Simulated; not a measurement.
## Optical spectrum of NbPC (model structure), level by level

Aim: to see which settings the spectrum of NbPC (model structure) depends on, and what each costs. The cell was made here by substitution or stacking, whether or not such a phase is known. It was built so: All As replaced by P and Si replaced by C in the P4/nmm structure of NbSiAs.

Method: DFT, PBE, plane-wave PAW, default files, scalar-relativistic, independent-particle optical response without local fields.

## 1. The starting structure

Symmetry: P4/nmm, No. 129, tetragonal system. Conventional cell: a = 3.116 Å, b = 3.116 Å, c = 7.051 Å, α = 90.00°, β = 90.00°, γ = 90.00°. Nearest to Nb lie 4 C at 2.38 Å and 5 P at 2.39 to 2.51 Å. P has 5 Nb at 2.39 to 2.51 Å nearest. Nearest to C lie 4 C at 2.20 Å and 4 Nb at 2.38 Å. All As replaced by P and Si replaced by C in the P4/nmm structure of NbSiAs. Farther neighbours are not listed.

## 2. Relaxation

The structure was built or cut out here, so it is relaxed before any spectrum is computed.

This step: DFT, PBE, plane-wave PAW, default files, scalar-relativistic, relaxation.

The input, input.yaml:

```yaml
crystal:
  lattice:
    - [3.11602629, 0.0, 0.0]
    - [0.0, 3.11602629, 0.0]
    - [0.0, 0.0, 7.05113868]
  atoms:
    - { symbol: Nb, position: [0.0, 0.5, 0.7442] }
    - { symbol: Nb, position: [0.5, 0.0, 0.2558] }
    - { symbol: P, position: [0.0, 0.5, 0.3883] }
    - { symbol: P, position: [0.5, 0.0, 0.6117] }
    - { symbol: C, position: [0.5, 0.5, 0.0] }
    - { symbol: C, position: [0.0, 0.0, 0.0] }
kpoints:
  mp_grid: { grid: [7, 7, 3] }
scf:
  occupations: { method: fermi_dirac, width: 0.05 }
hamiltonian:
  xc: pbe
  pseudopotentials: { kind: paw }
output:
  forces: true
  stress: true
relax:
  f_tol: 0.02
  max_steps: 50
  cell: {}
```

Run with:

```sh
dft run input.yaml --threads 2 --pin off --max-ram 5120MiB --backend cpu --events-out ev --progress --plain --runs-dir out
```

Numbers of over 12 decimals in the logs are rounded to 6 here.

What it wrote:

```text
Engine: dft, aarch64-unknown-linux-gnu
Pseudopotentials: kind: paw
Pseudopotential: Nb, paw, valence charge 13, recommended cutoff 420 eV (normal), Nb.paw
Pseudopotential: P, paw, valence charge 5, recommended cutoff 420 eV (normal), P.paw
Pseudopotential: C, paw, valence charge 4, recommended cutoff 420 eV (normal), C.paw
Functional definition: PBE
  parameter kappa = 0.804
[...]
cell:  # Å, volume = 73.3603 Å³
    - [3.213100, 0, 0.0]
    - [0, 3.213100, 0.0]
    - [0.0, 0.0, 7.105796]
  atoms:
    - { symbol: Nb, position: [0, 0.500000, 0.770646] }
    - { symbol: Nb, position: [0.500000, 0, 0.229354] }
    - { symbol: P, position: [0, 0.500000, 0.397965] }
    - { symbol: P, position: [0.500000, 0, 0.602035] }
    - { symbol: C, position: [0.500000, 0.500000, 0] }
    - { symbol: C, position: [0, 0, 0] }
[key lines of the parts left out:]
SCF converged after 6 iterations
Free energy (F): -11117.523942 eV
Fermi energy:    15.420304 eV
P = ⅓ Tr σ = -0.0022 GPa (-0.022 kbar)
```

Run time: 16 s. Hardware: 2 threads of Arm Neoverse V1, shared host; peak memory 0.36 GiB; 26 s of CPU time.

The steps of the relaxation:

```csv
step,energy less that of the first step (eV),largest force component (eV/Å),pressure (GPa),volume (Å³)
1,0.0000,6.1359,23.18,68.46
2,-1.5256,0.4393,3.41,72.31
3,-1.5534,0.1834,0.23,73.29
4,-1.5559,0.0225,-0.19,73.35
5,-1.5561,0.0068,0.00,73.31
6,-1.5562,0.0005,0.00,73.31
7*,-1.5629,0.0007,0.12,73.31
8,-1.5629,0.0003,0.00,73.36
9*,-1.5630,0.0003,0.00,73.36
```

Relaxation steps marked * repeat the geometry before them on a plane-wave basis chosen anew for their cell, so energy and pressure can jump there.

The run keeps the 16 symmetry operations that it works with, so distortions that break them were not tested.

| conventional cell, symmetrised | before | after | change |
| --- | --- | --- | --- |
| a (Å) | 3.116 | 3.213 | +3.1 % |
| b (Å) | 3.116 | 3.213 | +3.1 % |
| c (Å) | 7.051 | 7.106 | +0.8 % |
| volume (Å³/atom) | 11.41 | 12.23 | +7.2 % |

The atoms that moved most (Å, as changes of fractional coordinates times the final cell):

| atom | dx | dy | dz | length |
| --- | --- | --- | --- | --- |
| Nb1 | 0.000 | 0.000 | 0.188 | 0.188 |
| Nb2 | 0.000 | 0.000 | -0.188 | 0.188 |
| P4 | 0.000 | 0.000 | -0.069 | 0.069 |
| P3 | 0.000 | 0.000 | 0.069 | 0.069 |

The relaxation ends with a largest force component of 2.8e-4 eV/Å and a pressure of 0.00 GPa.

## 3. Spectrum

The spectrum is a sum over vertical transitions between filled and empty bands at the fixed density, so many empty bands are needed.

This step: DFT, PBE, plane-wave PAW, default files, scalar-relativistic, independent-particle optical response without local fields.

The input, input.yaml:

```yaml
crystal:
  lattice:
    - [3.213099531, 0.0, 0.0]
    - [0.0, 3.213099531, 0.0]
    - [0.0, 0.0, 7.1057955041]
  atoms:
    - { symbol: Nb, position: [0.0, 0.5, 0.7706457509] }
    - { symbol: Nb, position: [0.5, 0.0, 0.2293542491] }
    - { symbol: P, position: [0.0, 0.5, 0.3979645864] }
    - { symbol: P, position: [0.5, 0.0, 0.6020354136] }
    - { symbol: C, position: [0.5, 0.5, 0.0] }
    - { symbol: C, position: [0.0, 0.0, 0.0] }
kpoints:
  mp_grid: { grid: [9, 9, 4] }
scf:
  occupations: { method: fermi_dirac, width: 0.1 }
hamiltonian:
  xc: pbe
  pseudopotentials: { kind: paw }
output:
  optics:
    e_range: [0, 20]
    de: 0.05
    sigma: 0.15
    drude_damping: 0.03
    nscf_kmesh: { grid: [10, 10, 5] }
    bands: auto
```

What it wrote:

```text
[...]
Crystal: 6 atoms, lattice volume = 73.360 Å³
Basis set: ecut = 420 eV, 1423 PW (Γ)
Bands: 28, of which v1, the nominal top of the filled ones, is band 22 counted from 1 (21 counted from 0)
[...]
k-points: 45 of 324
[...]
SCF 1 converged in 10 iterations: F = -11117.541542 eV  dr2 = 3.06e-13
[...]
SCF converged after 10 iterations
Free energy (F): -11117.541542 eV
[...]
Fermi energy:    15.466039 eV
[...]
(head of the table of spectra)
# intraband_term = drude
# n_periodic_directions = 3
# eps1_interband_at_0(xx yy zz xy xz yz) = 159.610278 159.610278 82.273440 -0.000000 -0.000000 0.000000
# eps1_interband_at_0_completed(xx yy zz) = 159.620381 159.620381 82.283684
# k_sum = mesh_cells
# eps2_relative_error = 0.0013
# drude_weight_relative_error = 0.0051
# eps1_interband_at_0_relative_error = 0.0046
# f_sum_interband_n_eff(xx yy zz) = 37.610713 37.610713 38.088081
# f_sum_interband_n_eff_momentum_only(xx yy zz) = 38.002872 38.002872 38.405590
# fermi_ev = 15.454095
# fermi_mp_grid = 10 10 5
# fermi_mp_shift = 0 0 0
# occupation_method = fermi_dirac
# smearing_width_ev = 1e-1
# drude_damping_ev = 3e-2
# drude_plasma_energy_squared_ev2(xx yy zz xy xz yz) = 17.247371 17.247371 9.271744 -0.000000 -0.000000 -0.000000
# drude_plasma_energy_ev(xx yy zz) = 4.152995 4.152995 3.044954
# f_sum_intraband_n_eff(xx yy zz) = 0.917634 0.917634 0.493296
# f_sum_n_eff(xx yy zz) = 38.528346 38.528346 38.581377 of n_electrons = 44.000000
```

Elapsed: 2.8 min, on 2 threads; peak memory 1.5 GiB; 5.3 min of CPU time.

Numbers from this step:

* main peak of the optical conductivity above 1 eV, first axis: 5.109 eV
* Drude plasma energy, first axis: 4.153 eV
* bands summed: 103
* spectra valid up to: 45.23 eV
* program's estimate of the k-sum error in Im epsilon: 0.13 %
* electrons in the f-sum: 38.53

Table of Im ε by photon energy; read off at these points:

```
photon energy (eV)  E ∥ x or y  E ∥ z
              0.50        32.6   17.5
              1.00        12.4   13.9
              1.50        17.1   17.5
              1.80        30.6   16.4
              2.00        26.2   16.2
              2.50        16.4   28.5
              2.85        18.9   34.2
              3.00        20.2   31.7
              3.50        21.7   25.4
              4.00        22.0   23.0
              4.25        23.8   21.9
              4.50        22.2   21.2
              5.00        21.2   16.4
              5.50        17.3   14.9
              6.00        14.5   13.4
              6.50        11.7   11.6
              7.00        9.07   9.94
              7.50        7.57   8.17
              8.00        7.36   7.12
              8.50        5.41   6.14
              9.00        3.43   4.82
              9.50        3.04   4.38
             10.00        2.49   3.10
             10.50        2.09   2.61
             11.00        1.74   1.93
             11.50        1.31   1.66
             12.00        1.24   1.51
             12.50        1.59   1.59
             13.00        1.50   1.60
             13.50        1.69   1.83
             14.00        1.68   1.69
             14.50        1.42   1.30
             15.00        1.01  0.986
             15.50       0.805  0.820
             16.00       0.670  0.726
             16.50       0.607  0.646
             17.00       0.509  0.739
             17.50       0.458  0.721
             18.00       0.516  0.737
             18.50       0.518  0.580
             19.00       0.467  0.609
             19.50       0.399  0.577
             20.00       0.381  0.464
```

The most distinct maxima of the Im ε (E ∥ x or y) lie at 1.80 and 4.25 eV, the highest at 1.8 eV. 

## 4. Spin-orbit coupling

Does spin-orbit coupling matter here? It needs spinor wave functions, so it costs several times more.

This step: DFT, PBE, plane-wave PAW, default files, with spin-orbit coupling, independent-particle optical response without local fields.

Changes to input.yaml since step 3:

```diff
@@ -18,6 +18,9 @@
   xc: pbe
-  pseudopotentials: { kind: paw }
+  pseudopotentials: { kind: paw_fr }
+magnetization:
+  noncollinear: true
+  spin_orbit: true
 output:
   optics:
-    e_range: [0, 20]
+    e_range: [0, 15]
     de: 0.05
@@ -26,2 +29,2 @@
     nscf_kmesh: { grid: [10, 10, 5] }
-    bands: auto
+    bands: { spectra_wanted_up_to: 15 }
```

What it wrote:

```text
[...]
Crystal: 6 atoms, lattice volume = 73.360 Å³
Basis set: ecut = 420 eV, 1423 PW (Γ)
Bands: 56, of which v1, the nominal top of the filled ones, is band 44 counted from 1 (43 counted from 0)
[...]
k-points: 45 of 324
[...]
SCF 1 converged in 11 iterations: F = -11119.549543 eV  dr2 = 7.12e-12
[...]
SCF converged after 11 iterations
Magnetization: |M| = 0.0000 μB,  M = (+0.0000, +0.0000, +0.0000) μB
[...]
Free energy (F): -11119.549543 eV
[...]
Fermi energy:    15.467076 eV
[...]
(head of the table of spectra)
# intraband_term = drude
# n_periodic_directions = 3
[...]
# eps1_interband_at_0_completed(xx yy zz) = 179.350667 179.350667 89.328108
# k_sum = mesh_cells
# eps2_relative_error = 0.0014
# drude_weight_relative_error = 0.0075
# eps1_interband_at_0_relative_error = 0.0060
# f_sum_interband_n_eff(xx yy zz) = 34.826059 34.826059 35.679932
# f_sum_interband_n_eff_momentum_only(xx yy zz) = 36.063679 36.063679 36.598368
# fermi_ev = 15.455169
# fermi_mp_grid = 10 10 5
# fermi_mp_shift = 0 0 0
# occupation_method = fermi_dirac
# smearing_width_ev = 1e-1
# drude_damping_ev = 3e-2
[...]
# drude_plasma_energy_ev(xx yy zz) = 4.106488 4.106488 3.018822
# f_sum_intraband_n_eff(xx yy zz) = 0.897197 0.897197 0.484866
# f_sum_n_eff(xx yy zz) = 35.723256 35.723256 36.164798 of n_electrons = 44.000000
```

Elapsed: 24 min, on 2 threads; peak memory 3.4 GiB; 40 min of CPU time.

This step gave:

```
main peak of the optical conductivity above 1 eV, first axis : 5.112 eV
Drude plasma energy, first axis                              : 4.106 eV
bands summed                                                 : 122
spectra valid up to                                          : 24.14 eV
program's estimate of the k-sum error in Im epsilon          : 0.14 %
electrons in the f-sum                                       : 35.72
```

The runs together, line E ∥ x or y. Im ε, E ∥ x or y against photon energy; read off at these points:

```csv
photon energy (eV),base run,spin-orbit coupling
0.50,32.6,33.1
1.00,12.4,12.5
1.50,17.1,17.2
1.80,30.6,30.4
2.00,26.2,26.3
2.50,16.4,16.4
3.00,20.2,20.2
3.50,21.7,21.7
4.00,22.0,22.0
4.25,23.8,23.7
4.50,22.2,22.1
5.00,21.2,21.2
5.50,17.3,17.3
6.00,14.5,14.5
6.50,11.7,11.7
7.00,9.07,9.07
7.50,7.57,7.57
8.00,7.36,7.37
8.50,5.41,5.43
9.00,3.43,3.44
9.50,3.04,3.05
10.00,2.49,2.49
10.50,2.09,2.09
11.00,1.74,1.74
11.50,1.31,1.32
12.00,1.24,1.24
12.50,1.59,1.59
13.00,1.50,1.50
13.50,1.69,1.69
14.00,1.68,1.67
14.50,1.42,1.42
15.00,1.01,1.01
15.50,0.805,-
16.00,0.670,-
16.50,0.607,-
17.00,0.509,-
17.50,0.458,-
18.00,0.516,-
18.50,0.518,-
19.00,0.467,-
19.50,0.399,-
20.00,0.381,-
```

The conductivity's main peak above 1 eV stays at 5.11 eV and the Drude plasma energy along the first axis goes from 4.15 to 4.11 eV, at 8.6 times the base run's time.

## 5. Line shape, Fermi-Dirac derivative

Only the lines' width or shape changes, not the transitions.

This step: DFT, PBE, plane-wave PAW, default files, scalar-relativistic, independent-particle optical response without local fields.

input.yaml, the sections that differ from step 4:

```yaml
hamiltonian:
  xc: pbe
  pseudopotentials: { kind: paw }
output:
  optics:
    e_range: [0, 20]
    de: 0.05
    sigma: 0.05
    scheme: fermi_dirac
    drude_damping: 0.03
    nscf_kmesh: { grid: [10, 10, 5] }
    bands: auto
# crystal, kpoints, scf: as in step 4
# magnetization: removed
```

What it wrote:

```text
[...]
Crystal: 6 atoms, lattice volume = 73.360 Å³
Basis set: ecut = 420 eV, 1423 PW (Γ)
Bands: 28, of which v1, the nominal top of the filled ones, is band 22 counted from 1 (21 counted from 0)
[...]
k-points: 45 of 324
[...]
SCF 1 converged in 10 iterations: F = -11117.541542 eV  dr2 = 3.06e-13
[...]
SCF converged after 10 iterations
Free energy (F): -11117.541542 eV
[...]
Fermi energy:    15.466039 eV
[...]
(head of the table of spectra)
# intraband_term = drude
# n_periodic_directions = 3
[...]
# eps1_interband_at_0_completed(xx yy zz) = 195.139377 195.139377 94.096320
# k_sum = mesh_cells
# eps2_relative_error = 0.0027
# drude_weight_relative_error = 0.0051
# eps1_interband_at_0_relative_error = 0.0094
# f_sum_interband_n_eff(xx yy zz) = 37.610713 37.610713 38.088081
# f_sum_interband_n_eff_momentum_only(xx yy zz) = 38.002872 38.002872 38.405590
# fermi_ev = 15.454095
# fermi_mp_grid = 10 10 5
# fermi_mp_shift = 0 0 0
# occupation_method = fermi_dirac
# smearing_width_ev = 1e-1
# drude_damping_ev = 3e-2
[...]
# drude_plasma_energy_ev(xx yy zz) = 4.152995 4.152995 3.044954
# f_sum_intraband_n_eff(xx yy zz) = 0.917634 0.917634 0.493296
# f_sum_n_eff(xx yy zz) = 38.528346 38.528346 38.581377 of n_electrons = 44.000000
```

Wall time 3.2 min (2 threads); peak memory 1.4 GiB; 6.3 min of CPU time.

Read-outs, printed or worked out from the files:

| Quantity | Value |
| --- | --- |
| main peak of the optical conductivity above 1 eV, first axis | 5.100 eV |
| Drude plasma energy, first axis | 4.153 eV |
| bands summed | 103 |
| spectra valid up to | 45.18 eV |
| program's estimate of the k-sum error in Im epsilon | 0.27 % |
| electrons in the f-sum | 38.53 |

The runs together, line E ∥ x or y. Table of Im ε, E ∥ x or y by photon energy; read off at these points:

```
photon energy (eV)  base run  line shape, Fermi-Dirac derivative
              0.50      32.6                                31.6
              1.00      12.4                                12.4
              1.50      17.1                                16.8
              1.80      30.6                                31.9
              2.00      26.2                                25.7
              2.50      16.4                                16.1
              3.00      20.2                                20.0
              3.50      21.7                                21.8
              4.00      22.0                                21.8
              4.25      23.8                                24.2
              4.50      22.2                                22.1
              5.00      21.2                                21.2
              5.50      17.3                                17.2
              6.00      14.5                                14.4
              6.50      11.7                                11.7
              7.00      9.07                                9.08
              7.50      7.57                                7.53
              8.00      7.36                                7.38
              8.50      5.41                                5.45
              9.00      3.43                                3.39
              9.50      3.04                                3.08
             10.00      2.49                                2.50
             10.50      2.09                                2.09
             11.00      1.74                                1.73
             11.50      1.31                                1.31
             12.00      1.24                                1.23
             12.50      1.59                                1.59
             13.00      1.50                                1.50
             13.50      1.69                                1.69
             14.00      1.68                                1.68
             14.50      1.42                                1.42
             15.00      1.01                                1.01
             15.50     0.805                               0.802
             16.00     0.670                               0.667
             16.50     0.607                               0.609
             17.00     0.509                               0.510
             17.50     0.458                               0.458
             18.00     0.516                               0.517
             18.50     0.518                               0.518
             19.00     0.467                               0.470
             19.50     0.399                               0.401
             20.00     0.381                               0.384
```

The conductivity's main peak above 1 eV hardly moves (5.109 to 5.100 eV) and the Drude plasma energy along the first axis stays at 4.15 eV, at about the same cost.

(Part 1 of 2 ends here.)

[Logs are printed without paths, hosts, clocks, repeated set-up lines and the standing remarks that a program may print on its own settings, such as how far it seeks lower states.]

[Hosts, paths, dates, database ids (printed as entryN), source tags and the programs' standing remarks are cut or masked in the printed files.]
